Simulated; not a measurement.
# ZnO (P6_3mc): V_O, q = −1, part 2 of 2

How does the lattice of ZnO (P6_3mc) respond to V_O at charge −1, and which states lie at the filling edge? The model is a cell of 72 host atoms with 1 O taken out.

Plane-wave PAW DFT, r2SCAN and PBEsol; relaxation and single points of a defect supercell at fixed charge in a uniform background.

So far: The structure; Geometry, r2SCAN.

**3. Single point on the relaxed structure**

Level of this step: plane-wave PAW DFT, r2SCAN; single point of a charged defect supercell on the structure relaxed with r2SCAN; PAW set soft_1.

Defect states can disperse in a cell of this size, so the energy is taken again at a 2×2×2 shifted mesh, on the relaxed structure. This run also reports how far each state near the gap is spread, and the spin density at the nuclei.

The sampling is now a 2×2×2 shifted mesh.

Input file qm1_M1.point/input.yaml:

```yaml
crystal:
  checkpoint: "../qm1_M1.relax.run"
  host: checkpoint
total_charge: -1
basis:
  ecutwfc: 500
  xc_grid: 2
hamiltonian:
  xc: r2scan
  pseudopotentials: { kind: paw, paw: { folder: soft_1 } }
kpoints:
  mp_grid: { grid: [2, 2, 2], shift: [0.5, 0.5, 0.5] }
magnetization:
  spin_polarized: true
  initial_magnetization: 1
  spin_locking: { lock_magnetization: hard }
scf:
  occupations: { method: fermi_dirac, width: 0.01 }
  max_iter: 60
output:
  forces: true
  eigenvalues: true
  charged_corrections:
    epsilon: [5.3, 5.3, 5.34]
    static_epsilon: [10.07, 10.07, 10.93]
    defect_position: [0.555556, 0.444444, 0.439946]
  eigenstates: { localisation: true }
  populations: true
  efg: {}
checkpoint:
  read: "../qm1_M1.relax.run"
  write: "../qm1_M1.point.run"
  compress: false
  write_wavefunctions: false
  write_every: 100000
```

Run with:

```sh
> dft run input.yaml --threads 4 --pin off --max-ram 15073MiB --backend cpu --events-out ev --progress --plain --runs-dir out
```

Numbers of over 12 decimals in the logs are rounded to 6 here.

The log of the run:

```text
[...]
crystal.checkpoint: the structure is that of <dir>, a `relax` run, at its step 6: its result, under r2scan at a charge of -1 e; 71 atoms read, 0 with a starting moment; crystal.structure_sha256 for this input is
[...]
Crystal: 71 atoms, lattice volume = 850.248 Å³
Basis set: ecut = 500 eV, 21561 PW (Γ), exchange–correlation on 144×144×160 points (8 copies of the dense FFT grid, shifted against one another)
Bands: 393, of which v1, the nominal top of the filled ones, is band 322 counted from 1 (321 counted from 0)
Symmetry: 1 space group operations
[...]
k-points: 4 of 8 (time reversal used)
[...]
Stability of the state it starts from, as read at its close in the collinear treatment: not read, because the mixer in use, unlike msr1, does not test its closes by its own steps (another_mixer); its run was given moments
Starting moments: Σ|m| = 1 μB on 71 of 71 sites; this step starts from the density that it was given
[...]
SCF iter  12: F=-139638.251943 eV  HF=-139638.251943 eV  |F-HF|=9.92e-9  |Δ(HF+E_count)|=   1.11e-8  Δρ=8.61e-7 (↑8.61e-7 ↓8.51e-7)  dr2=1.77e-8  dr2_τ=8.59e-11  dr2_m=1.70e-10  M=1.000 μB ∫|m|=1.032 μB  ethr=7.66e-12  ⟨swp⟩=3.0  Hψ=8040  notcnv=0
SCF 1 converged in 12 iterations: F = -139638.251943 eV  dr2 = 1.77e-8
[...]
this state was not tested for a lower state beside it, because the mixer in use, unlike msr1, does not test its closes by its own steps (another_mixer; see scf.mixing.algorithm and scf.lower_state_search)
SCF converged after 12 iterations
Magnetization: 1.0000 μB (322.0000 up, 321.0000 down)
Absolute magnetization: 1.0460 μB (∫|ρ↑−ρ↓|, with the PAW one-centre terms)
[...]
Per-site moments (μB) at R_I (Å): [(0.00221926, 0.815327), (0.00221129, 0.814065), (0.00944662, 0.813872), [... 68 left out ...]
Free energy (F): -139638.251943 eV
[...]
Internal energy: -139638.251943 eV  (E = F + TS)
E sigma→0 (E₀):  -139638.251943 eV
Fermi energy:    9.203434 (↑ 9.684923, ↓ 7.972600) eV
[...]
--- Forces (eV/Å), atoms counted from 1 ---
  atom   1  Zn    -0.02353342    -0.00064764    -0.07618691
  atom   2  Zn    -0.00272839     0.01140025    -0.02167391
  [... 25 atoms left out ...]
  atom  28  O     -0.03912632     0.00467512     0.06702802
  [... 1 atom left out ...]
  atom  30  Zn     0.04909804    -0.02794598     0.10018375
  [... 1 atom left out ...]
  atom  32  O     -0.00652257    -0.00870344    -0.03900111
  atom  33  Zn     0.03233598     0.07051752    -0.07733782
  [... 1 atom left out ...]
  atom  35  O      0.02495765    -0.04239893     0.05329546
  [... 1 atom left out ...]
  atom  37  Zn    -0.07246384     0.00225771     0.03357664
  [... 1 atom left out ...]
  atom  39  O      0.03885490     0.00716679    -0.06473305
  [... 19 atoms left out ...]
  atom  59  O      0.01018810     0.02309898     0.03199283
  [... 1 atom left out ...]
  atom  61  Zn     0.07705133    -0.04739441    -0.00235694
  [... 1 atom left out ...]
  atom  63  O     -0.01280205     0.02961246    -0.08924112
  [... 8 atoms left out ...]
  max |Σ_I F_I| component: 2.85e-2 eV/Å
--- PAW observables at the nuclei: V_zz in 10²¹ V/m², potentials from the cell's mean, atoms counted from 1 ---
  [... 54 lines on atoms farther from the defect left out ...]
  atom  28  O  V_zz =    +1.647680   η = 0.6748   by run symmetry: allowed
            electrostatic potential = -623.852351 V   contact ρ = 2155.889404 e/Å³   contact ρ_s (e/Å³): all electrons +0.374288, valence +0.376421
  [... 2 lines on atoms farther from the defect left out ...]
  atom  30  Zn V_zz =    +1.400875   η = 0.3875   by run symmetry: allowed
[...]
atom  32  O  V_zz =    +1.394258   η = 0.5276   by run symmetry: allowed
[...]
atom  33  Zn V_zz =    +1.051605   η = 0.3523   by run symmetry: allowed
[...]
atom  35  O  V_zz =    +1.583371   η = 0.6104   by run symmetry: allowed
[...]
atom  37  Zn V_zz =    +1.352201   η = 0.1949   by run symmetry: allowed
[...]
atom  39  O  V_zz =    +1.456441   η = 0.4433   by run symmetry: allowed
[...]
atom  59  O  V_zz =    +1.597846   η = 0.6502   by run symmetry: allowed
[...]
atom  61  Zn V_zz =    +1.736964   η = 0.3540   by run symmetry: allowed
[...]
atom  63  O  V_zz =    +1.436126   η = 0.5117   by run symmetry: allowed
[...]
F Makov-Payne    = n/a  (the rows are of the electrons' constant alone; dft place-levels tells what screens the charge)
[...]
--- Band table (eV; the first three rows and the last of 8) ---
[...]
[... further k-points left out ...]
--- Löwdin populations: 71 sites ---
  site symbol       q [e]    m [muB]
     0     Zn     10.5469     0.0213
     1     Zn     10.5406     0.0181
  [... 25 atoms left out ...]
    27      O      7.3254     0.0113
  [... 1 atom left out ...]
    29     Zn     10.7837     0.0219
  [... 1 atom left out ...]
    31      O      7.3258     0.0110
    32     Zn     10.7907     0.0088
  [... 1 atom left out ...]
    34      O      7.3264     0.0115
  [... 1 atom left out ...]
    36     Zn     10.7736     0.0069
  [... 1 atom left out ...]
    38      O      7.3258     0.0105
  [... 19 atoms left out ...]
    58      O      7.3254     0.0114
  [... 1 atom left out ...]
    60     Zn     10.7783     0.0230
  [... 1 atom left out ...]
    62      O      7.3260     0.0109
  [... 8 atoms left out ...]
  spilling = 0.009774 (of n_electrons = 643.000000)
```

The job ended after 7 min (4 threads of Arm Neoverse V2, shared host; peak memory 8.1 GiB).

Under r2SCAN at a 2×2×2 shifted mesh the largest force component on this structure is 0.10 eV/Å, so it isn't at rest in these settings.

States next to the filling edge at the first k-point, on the run's own zero (eigenstates.tsv). The participation number counts the atoms that a state is spread over, of 71; bands count from 0.

```tsv
spin	band	energy (eV)	occupation	participation	largest share on	share
down	315	6.363	1.00	53.7	O46	0.04
down	316	6.384	1.00	51.8	O16	0.03
down	317	6.407	1.00	50.3	O38	0.04
down	318	6.513	1.00	56.2	O54	0.03
down	319	6.594	1.00	54.1	O23	0.03
down	320	6.910	1.00	18.7	Zn33	0.10
down	321	9.414	0.00	63.5	Zn61	0.04
down	322	10.061	0.00	46.4	Zn37	0.07
down	323	10.126	0.00	44.6	Zn30	0.06
down	324	10.732	0.00	49.0	Zn61	0.05
down	325	10.887	0.00	40.5	Zn33	0.07
up	316	6.368	1.00	51.3	O16	0.03
up	317	6.390	1.00	50.4	O38	0.04
up	318	6.496	1.00	56.3	O54	0.03
up	319	6.577	1.00	54.1	O23	0.03
up	320	6.866	1.00	19.2	Zn33	0.10
up	321	9.364	1.00	62.8	Zn61	0.04
up	322	10.025	0.00	46.8	Zn37	0.06
up	323	10.083	0.00	44.5	Zn30	0.06
up	324	10.683	0.00	47.7	Zn61	0.05
up	325	10.844	0.00	41.9	Zn33	0.07
up	326	10.954	0.00	47.3	Zn37	0.06
```

Valence electrons by atom (Löwdin), nearest atoms first, with the excess over far atoms of the same element, which can also hold differences between inequivalent host sites (the log counts sites from 0):

```tsv
atom	distance from the centre (Å)	electrons	excess
Zn33	1.71	10.791	0.251
Zn37	1.74	10.774	0.234
Zn30	1.75	10.784	0.244
Zn61	1.75	10.778	0.239
O59	3.12	7.325	0.003
O32	3.13	7.326	0.004
O39	3.13	7.326	0.004
O63	3.14	7.326	0.004
```

The atoms' spheres hold 0.41 of the 1 μB, none over 0.02 μB.

Isotropic hyperfine couplings from the contact spin densities (Fermi contact term with core polarisation, no dipolar part), the largest:

```tsv
atom	isotope	distance from the centre (Å)	contact spin density (e/Å³)	A (MHz)
O66	17O	3.19	0.575	-51.7
O20	17O	5.59	0.573	-51.5
O3	17O	3.20	0.572	-51.4
Zn61	67Zn	1.75	1.19	49.5
Zn30	67Zn	1.75	1.14	47.2
O50	17O	5.59	0.506	-45.5
Zn22	67Zn	4.97	1.08	45.0
O23	17O	7.64	0.493	-44.3
O7	17O	6.11	0.492	-44.2
O70	17O	6.11	0.489	-44.0
```

**4. Single point on the relaxed structure, PBEsol**

PBEsol on the same structure is run to see how far the result rests on the functional, though not on the errors that semilocal functionals share; the sampling changes too, to one point at (¼, ¼, ¼), so differences hold both changes. This run also reports how far each state near the gap is spread, and the spin density at the nuclei.

The sampling is now one point at (¼, ¼, ¼).

Input file qm1_M1.pbesol/input.yaml:

```yaml
crystal:
  checkpoint: "../qm1_M1.relax.run"
  host: checkpoint
total_charge: -1
basis:
  ecutwfc: 420
  xc_grid: 2
hamiltonian:
  xc: pbesol
  pseudopotentials: { kind: paw, paw: { folder: soft_1 }, xc_functional: pbe }
kpoints:
  mp_grid: { grid: [1, 1, 1], shift: [0.25, 0.25, 0.25] }
magnetization:
  spin_polarized: true
  initial_magnetization: 1
  spin_locking: { lock_magnetization: hard }
scf:
  occupations: { method: fermi_dirac, width: 0.01 }
  max_iter: 60
output:
  forces: true
  eigenvalues: true
  charged_corrections:
    epsilon: [5.3, 5.3, 5.34]
    static_epsilon: [10.07, 10.07, 10.93]
    defect_position: [0.555556, 0.444444, 0.439946]
  eigenstates: { localisation: true }
  populations: true
  efg: {}
  band_densities: [{ bands: [v1, v1] }, { bands: [c1, c1] }]
  write_density: true
  write_potential: true
  volumetric_format: npy
checkpoint:
  write: "../qm1_M1.pbesol.run"
  compress: false
  write_wavefunctions: false
  write_every: 100000
```

The log of the run:

```text
[...]
Crystal: 71 atoms, lattice volume = 850.248 Å³
Basis set: ecut = 420 eV, 16571 PW (Γ), exchange–correlation on 144×144×144 points (8 copies of the dense FFT grid, shifted against one another)
Bands: 393, of which v1, the nominal top of the filled ones, is band 322 counted from 1 (321 counted from 0)
Symmetry: 1 space group operations
[...]
k-points: 1
[...]
Starting moments: Σ|m| = 1 μB on 71 of 71 sites
[...]
SCF iter   1: F=—  HF=-137760.843936 eV  |F-HF|=—  |Δ(HF+E_count)|=         —  Δρ=5.25e-2 (↑5.05e-2 ↓5.25e-2)  dr2=5.43e1  dr2_m=2.84e-2  M=1.000 μB ∫|m|=1.005 μB  β_m=0.30  ethr=3.10e-3  ⟨swp⟩=7.0  Hψ=3378  notcnv=0  defer=12
[...]
--- Löwdin populations: 71 sites ---
  site symbol       q [e]    m [muB]
     0     Zn     10.5931     0.0285
     1     Zn     10.5782     0.0156
  [... 25 atoms left out ...]
    27      O      7.2723     0.0081
  [... 1 atom left out ...]
    29     Zn     10.8140     0.0249
  [... 1 atom left out ...]
    31      O      7.2733     0.0149
    32     Zn     10.8228     0.0067
  [... 1 atom left out ...]
    34      O      7.2747     0.0134
  [... 1 atom left out ...]
    36     Zn     10.8049     0.0014
  [... 1 atom left out ...]
    38      O      7.2734     0.0116
  [... 19 atoms left out ...]
    58      O      7.2734     0.0152
  [... 1 atom left out ...]
    60     Zn     10.8233     0.0433
  [... 1 atom left out ...]
    62      O      7.2728     0.0088
  [... 8 atoms left out ...]
  spilling = 0.010477 (of n_electrons = 643.000000)
--- Band densities, each state counted as filled ---
  window                                       electrons  max residual (eV)  cut levels
  bands: [v1, v1]                    1.000000 + 1.000000             1.3e-4           0
  bands: [c1, c1]                    1.000000 + 1.000000             1.3e-4           0
[key lines of the parts left out:]
SCF converged after 13 iterations
Magnetization: 1.0000 μB (322.0000 up, 321.0000 down)
Free energy (F): -137745.954870 eV
Fermi energy:    9.142582 (↑ 9.431943, ↓ 8.133554) eV
```

Run time: 78 s. Hardware: 4 threads; peak memory 3.4 GiB.

Under PBEsol at one point at (¼, ¼, ¼) the largest force component on this structure is 0.03 eV/Å.

Under PBEsol at one point at (¼, ¼, ¼), the highest filled state is spin up, spread over 65 of 71 atoms, and the lowest empty one, 0.05 eV above it, is spin down, spread over 65 of 71 atoms.

The atoms' spheres hold 0.42 of the 1 μB, none over 0.02 μB.

Contact couplings A = (2/3) μ0 ge μB gN μN ρs / (2S h), for each element's most abundant magnetic isotope:

```tsv
atom	isotope	distance from the centre (Å)	contact spin density (e/Å³)	A (MHz)
Zn61	67Zn	1.75	2.29	95.3
O66	17O	3.19	0.835	-75.0
O3	17O	3.20	0.826	-74.2
Zn22	67Zn	4.97	1.56	64.8
O20	17O	5.59	0.610	-54.8
```

Spin density in the ac plane at fractional y = 0.444, through the centre, with atoms of Zn and O within 0.45 Å of it.

Values in units of 1e-2 e/Å³, 13 rows by 16 columns, each cell a mean:
```
 0.1  0.1  0.1  1.1  0.3  0.0  0.1  0.0  0.7  0.8  0.1  0.0  0.0  0.2  1.1  0.1
 0.1  0.1  0.0  0.1  0.0  0.0  0.1  0.0  0.1  0.1  0.0  0.1  0.1  0.1  0.2  0.0
 0.1  0.1  0.1  0.0  0.0  0.1  0.0  0.1  0.0  0.0  0.1  0.1  0.2  0.1  0.0  0.1
 0.0  0.0  0.1  0.0  0.0  0.0  0.0  0.0  0.0  0.0  0.0  0.0  0.1  0.0 -0.1  0.0
 0.0  0.0  0.1  0.1  0.0  0.0  0.0  0.0  0.0  0.0  0.0  0.0  0.0  0.1  0.1  0.0
 0.1  0.1  0.1  0.0  0.0  0.0  0.0  0.0  0.0  0.2  0.2  0.2  0.1  0.0  0.0  0.0
 0.1  0.1  0.1  0.5  0.0  0.0  0.0  0.1  0.1  0.3  0.4  0.3  0.1  0.2  0.6  0.0
 0.1  0.1  0.1  1.3  0.5  0.0  0.1  0.2  0.2  0.2  0.2  0.2  0.0  0.1  1.1  0.2
 0.1  0.1  0.1  0.0  0.0  0.1  0.1  0.2  0.2  0.1  0.0  0.0  0.0  0.0  0.0  0.1
 0.1  0.1  0.1  0.0  0.0  0.0  0.0  0.1  0.2  0.1  0.0  0.0  0.0  0.0  0.0  0.0
 0.0  0.0  0.1  0.1  0.0  0.0  0.1  0.0  0.1  0.0  0.0  0.1  0.0  0.0  0.0  0.0
 0.1  0.1  0.1  0.1  0.1  0.0  0.0  0.0  0.0  0.0  0.0  0.0  0.0  0.1  0.1  0.1
 0.1  0.1  0.0  0.0  0.0  0.1  0.1  0.1  0.0  0.0  0.0  0.0  0.1  0.0  0.0  0.0
```
Columns run along a (9.7 Å), rows up along c (10.4 Å). Atoms in or near the plane, at fractional coordinates: Zn at (0.22, 0.25), O at (0.23, 0.44), Zn at (0.22, 0.75), O at (0.22, 0.94), Zn at (0.55, 0.28), Zn at (0.56, 0.75), O at (0.55, 0.94), Zn at (0.89, 0.25), O at (0.88, 0.44), Zn at (0.89, 0.75), O at (0.89, 0.94).

From the caveats of place-levels on the r2SCAN run of this state at a 2×2×2 shifted mesh, each cut to its opening words:

- charge −1 (1 μB): it parts from the run at its places by a charge that spreads by about 3.5 Å along one vector (1.5 Å or more is wide), by its potential at epsilon [5.3, 5.3, [...]
- charge −1 (1 μB): a band-filling correction moves a carrier to the host's band edge, which changes its energy by -1.224 eV
- charge −1 (1 μB): its alignment with the host at atomic sites is doubtful: the mean over the far sites moves by -0.0601 eV from their farther parts to their nearer, more than [...]
- charge −1 (1 μB): its displacements don't fall off away from the defect: farther atoms stand 0.017 Å off the host's places
- charge −1 (1 μB): its moments are held at its close (magnetization.spin_locking), by a field of 0.169 eV a Bohr magneton, and its energy and levels are of the state that this [...]
- charge −1 (1 μB): flagged: stability check not made

**5. Outcome**

```yaml
charge: −1
total_moment: 1.00 μB, locked in the input
energy_gained_in_the_first_finished_relaxation_of_this_state_as_set_up: 1.52 eV, from the randomly displaced start
largest_displacement_from_the_ideal_sites_r2scan: 0.28 Å
atoms_nearest_to_the_centre_r2scan: Zn 1.71, Zn 1.74, Zn 1.75, Zn 1.75, O 3.12, O 3.13, O 3.13, O 3.14, O 3.14, O 3.15, O 3.18 Å
states_at_the_filling_edge_r2scan_2x2x2_shifted_mesh: highest filled above lowest empty
highest_filled_state_at_the_first_k_point_pbesol_one_point_at: spin up, spread over 65 of 71 atoms
lowest_empty_state_at_the_first_k_point_pbesol_one_point_at: 0.05 eV above it, spin down, spread over 65 of 71 atoms
```

In words: At charge −1 the cell relaxes by 1.52 eV from its start (a figure that depends in part on that start) in its first finished relaxation; after the last one (r2SCAN) atoms stand up to 0.28 Å from the ideal sites; at the first k-point (PBEsol, one point at (¼, ¼, ¼)) the highest filled state is spread over 65 of 71 atoms and the lowest empty one lies 0.05 eV above it. place-levels (r2SCAN) holds charge −1 at 1 μB, and puts (0/−1) at 1.27 eV (with band filling) above the valence top, with a gap of 1.23 eV. The energy fell by 1.523 eV from the randomly displaced start; against the sites as typed, Zn33 ends farthest off, by 0.28 Å, once the mean shift is taken out. Under r2SCAN at a 2×2×2 shifted mesh the largest force component on this structure is 0.10 eV/Å, so it isn't at rest in these settings. Against a neutral run at the same places, place-levels reads the difference in charge as wide (3.51 Å where it is widest against the cell, wide from 1.46 Å); the carrier so read can be that of either run. Under r2SCAN at a 2×2×2 shifted mesh, the highest filled level lies above the lowest empty one, over k-points or spin channels, under a smearing of 0.01 eV. Under r2SCAN at a 2×2×2 shifted mesh, the place-levels run that reads this state adds a band-filling term of -1.22 eV, which it does where it finds carriers beyond a band edge of the host. Under r2SCAN the spin or a carrier reads as spread out; as far as it is, those hyperfine couplings shrink as the cell grows and aren't those of a centre alone. Under PBEsol at one point at (¼, ¼, ¼), the place-levels run that reads this state adds a band-filling term of -1.49 eV, which it does where it finds carriers beyond a band edge of the host. Limits (r2SCAN results): r2SCAN makes the gap too small and tends to spread out bound carriers; force components of up to 0.10 eV/Å remain in a run at the final settings.

[Logs are printed without paths, hosts, clocks, repeated set-up lines and the standing remarks that a program may print on its own settings, such as how far it seeks lower states.]

[Hosts, paths, dates, database ids (printed as entryN), source tags and the programs' standing remarks are cut or masked in the printed files.]

[A defect's name tells the site on which it was built; relaxed atoms can leave that site.]

[For some hosts the program warned that the k-mesh of the response run may be too coarse for force constants and the static dielectric constant; such warnings are not shown here.]
